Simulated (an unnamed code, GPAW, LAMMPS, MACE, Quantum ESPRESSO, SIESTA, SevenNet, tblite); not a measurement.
**Liquid 62SiO2-17Al2O3-10MgO-10Na2O (mol %) at 2000 K (94 atoms): other programs against plane waves**

One geometry of liquid 62SiO2-17Al2O3-10MgO-10Na2O (mol %) at 2000 K (94 atoms) is solved by several programs and methods. How far do their forces lie from a plane-wave PBE run?

Results are calculated, not measured.

**1. The structure**

The cell holds 94 atoms (18 Si, 10 Al, 3 Mg, 6 Na and 57 O), with edges of 11.04, 11.04 and 11.04 Å. Recipe: 94 atoms (18 Si, 10 Al, 3 Mg, 6 Na, 57 O) placed at random at 2.51 g/cm³, melted at 4000 K for 10 ps at fixed volume with the Morse and Coulomb pair potential with partial charges (Pedone, Malavasi, Menziani, Cormack and Segre, J. Phys. Chem. B 110, 11780 (2006)). Snapshot at the end of a hold of 10 ps at 2000 K and zero pressure. The density is 2.34 g/cm³.

**2. The reference input**

Quantum ESPRESSO 7.5: Kohn-Sham DFT, PBE, SSSP efficiency 1.3.0 pseudopotentials, plane waves. Its input, pw.in:

```
&control
  calculation = 'scf'
  pseudo_dir = './pseudo'
  outdir = './tmp'
  disk_io = 'none'
  tprnfor = .true.
  tstress = .true.
/
&system
  ibrav = 0
  nat = 94
  ntyp = 5
  ecutwfc = 60
  ecutrho = 480
  nosym = .true.
  occupations = 'smearing'
  smearing = 'fd'
  degauss = 0.003675
/
&electrons
  conv_thr = 4.7e-07
  electron_maxstep = 100
  mixing_beta = 0.4
  mixing_mode = 'plain'
  diagonalization = 'david'
/
ATOMIC_SPECIES
Si 28.085 Si.upf
Al 26.982 Al.upf
Mg 24.305 Mg.upf
Na 22.990 Na.upf
O 15.999 O.upf
CELL_PARAMETERS angstrom
11.04071 0.00000 0.00000
0.00000 11.04071 0.00000
0.00000 0.00000 11.04071
ATOMIC_POSITIONS crystal
Si 0.56169 0.35144 0.20328
Si 0.80324 0.84916 0.79516
Si 0.80485 0.66512 0.42893
Si 0.94367 0.12782 0.11773
[... 88 atom lines left out ...]
O 0.51884 0.43594 0.89904
O 0.93747 0.67862 0.45952
K_POINTS gamma
```

```console
$ OMP_NUM_THREADS=1 mpirun -np 4 pw.x -in pw.in > output.txt
```

The job ended after 3.6 min (4 MPI ranks of Arm Neoverse V2, shared host; peak memory 4.3 GiB).

It converged with an r.m.s. force component of 2.2 eV/Å and a pressure of 4.4 GPa.

Its highest filled and lowest empty levels lie 1.46 eV apart on its k-points.

**3. What was run beside it**

- GPAW 26.7.0: PAW with atomic orbitals (LCAO), plane waves or a real-space grid of spacing h.
- MACE: machine-learned potential, published weights.
- SIESTA 5.4.2: numerical atomic orbitals, whose automatically made sets are far from complete, with PseudoDojo norm-conserving potentials that we converted to its format (checked against plane waves on the same files for H, C, O, Si, Ge and Ca alone); labels give functional, basis size, energy shift and mesh cutoff.
- SevenNet: machine-learned potential, published weights.
- tblite 0.8.0: extended tight binding, driven from Python.

All use the same cell and atoms, and the electronic-structure runs the same k-mesh.

**4. Side by side**

Differences are against the reference: forces as r.m.s. over components, share as that over the reference's r.m.s. force, slope as the fitted ratio of a run's forces to the reference's.

```csv
run,"Δ force, r.m.s. (meV/Å)",share (%),slope,Δ pressure (GPa),Δ gap (eV),cores,CPU time,memory (GiB)
reference,-,-,-,-,-,4,15 min,4.3
"GPAW PBE, LCAO dzp, h 0.18 Å",338,15.2,1.080,-,-0.150,1,-,-
"GPAW PBE, LCAO dzp, h 0.18 Å, other mixer settings",338,15.1,1.080,-,-0.150,2,-,-
"GPAW PBE, LCAO sz(dzp), h 0.18 Å (coarse)",1140,51.1,1.197,-,-0.540,1,-,-
"GPAW PBE, grid h 0.18 Å",148,6.62,1.043,-,0.0226,2,-,-
MACE MP-0b2 small potential,181,8.12,0.968,-0.160,-,1,-,-
MACE MPA-0 medium potential,128,5.73,0.988,-0.0403,-,1,-,-
"SIESTA PBE, DZ, shift 0.01 Ry, mesh 500 Ry (coarse)",954,42.8,1.228,9.90,-0.388,2,-,-
"SIESTA PBE, DZP, shift 0.01 Ry, mesh 500 Ry",194,8.71,1.039,1.86,-0.136,2,-,-
"SIESTA PBE, SZ, shift 0.02 Ry, mesh 500 Ry (coarse)",1072,48.1,1.251,6.56,-0.980,1,-,-
"SIESTA PBE, SZP, shift 0.01 Ry, mesh 500 Ry (coarse)",524,23.5,1.166,5.9,-0.224,2,-,-
SevenNet l3i5 potential,102,4.60,0.981,-0.516,-,1,-,-
tblite GFN1-xTB,654,29.3,0.808,4.34,-,1,-,-
```

Rows marked coarse were listed beforehand as settings not expected to be converged; some can still land near the reference.

CPU time is summed over cores on shared hosts, so it is rough.

**5. Findings**

Forces lie from 4.6 % (SevenNet l3i5 potential) to 51 % (GPAW PBE, LCAO sz(dzp), h 0.18 Å, coarse) of the reference's r.m.s. force of 2.2 eV/Å away from it. Other PBE runs on plane waves or a grid: GPAW PBE, grid h 0.18 Å 6.6 % of the r.m.s. force; potentials, cutoffs or grids differ between them, and this table alone doesn't tell which side is nearer the exact PBE result. The PBE runs in local orbitals, coarse settings apart, differ by 8.7 % (SIESTA PBE, DZP, shift 0.01 Ry, mesh 500 Ry) to 15 % (GPAW PBE, LCAO dzp, h 0.18 Å); basis, grid and potentials can all enter. Tight binding differs by 29 % (tblite GFN1-xTB); it is another model, with fitted parameters of its own, and the xTB methods hold dispersion.

Machine-learned potentials differ by 4.6 % (SevenNet l3i5 potential) to 8.1 % (MACE MP-0b2 small potential); they were trained on other programs' data. Runs with settings chosen to be coarse differ by 23 % (SIESTA PBE, SZP, shift 0.01 Ry, mesh 500 Ry) to 51 % (GPAW PBE, LCAO sz(dzp), h 0.18 Å), their programs' other errors included. SIESTA PBE, SZP, shift 0.01 Ry, mesh 500 Ry stiffens the forces by a factor of 1.17 while following their directions (correlation 0.990); the slopes of the 4 SIESTA runs lie between 1.04 and 1.25. Pressures at PBE, coarse settings apart, lie +1.86 GPa from the reference's. Gaps at PBE, coarse settings apart, lie -0.15 to +0.02 eV from the reference's.

Caveats: Periodic xTB results under one method name differ between programs and library versions. The potentials hold different valence shells: 504 electrons in the reference, 516 in GPAW and 528 in SIESTA; this bears on differences. The reference's pressure holds the uncorrected Pulay stress of its 60 Ry basis, so small pressure differences may be the reference's own error. The frame stands for 2000 K, but pressures are static and levels are smeared at 580 K. Machine-learned potentials mimic data converged in k, so the reference's own k-point error enters their differences. The network of bonds at the start is that of the classical potential that made the cell, and needn't be the one that DFT or experiment would give. The electronic-structure runs sample only Γ, in a cell whose shortest periodic width is 11 Å. Where levels are smeared, the DFT runs use Fermi–Dirac occupations at 580 K (0.05 eV), and energies are free energies. The reference's cutoffs and mesh weren't converged further here.

[Logs are printed without paths, hosts, clocks, repeated set-up lines and the standing remarks that a program may print on its own settings, such as how far it seeks lower states.]

[Hosts, paths, dates, database ids (printed as entryN), source tags and the programs' standing remarks are cut or masked in the printed files.]

[Cells were taken only where this reference lay near another plane-wave run.]
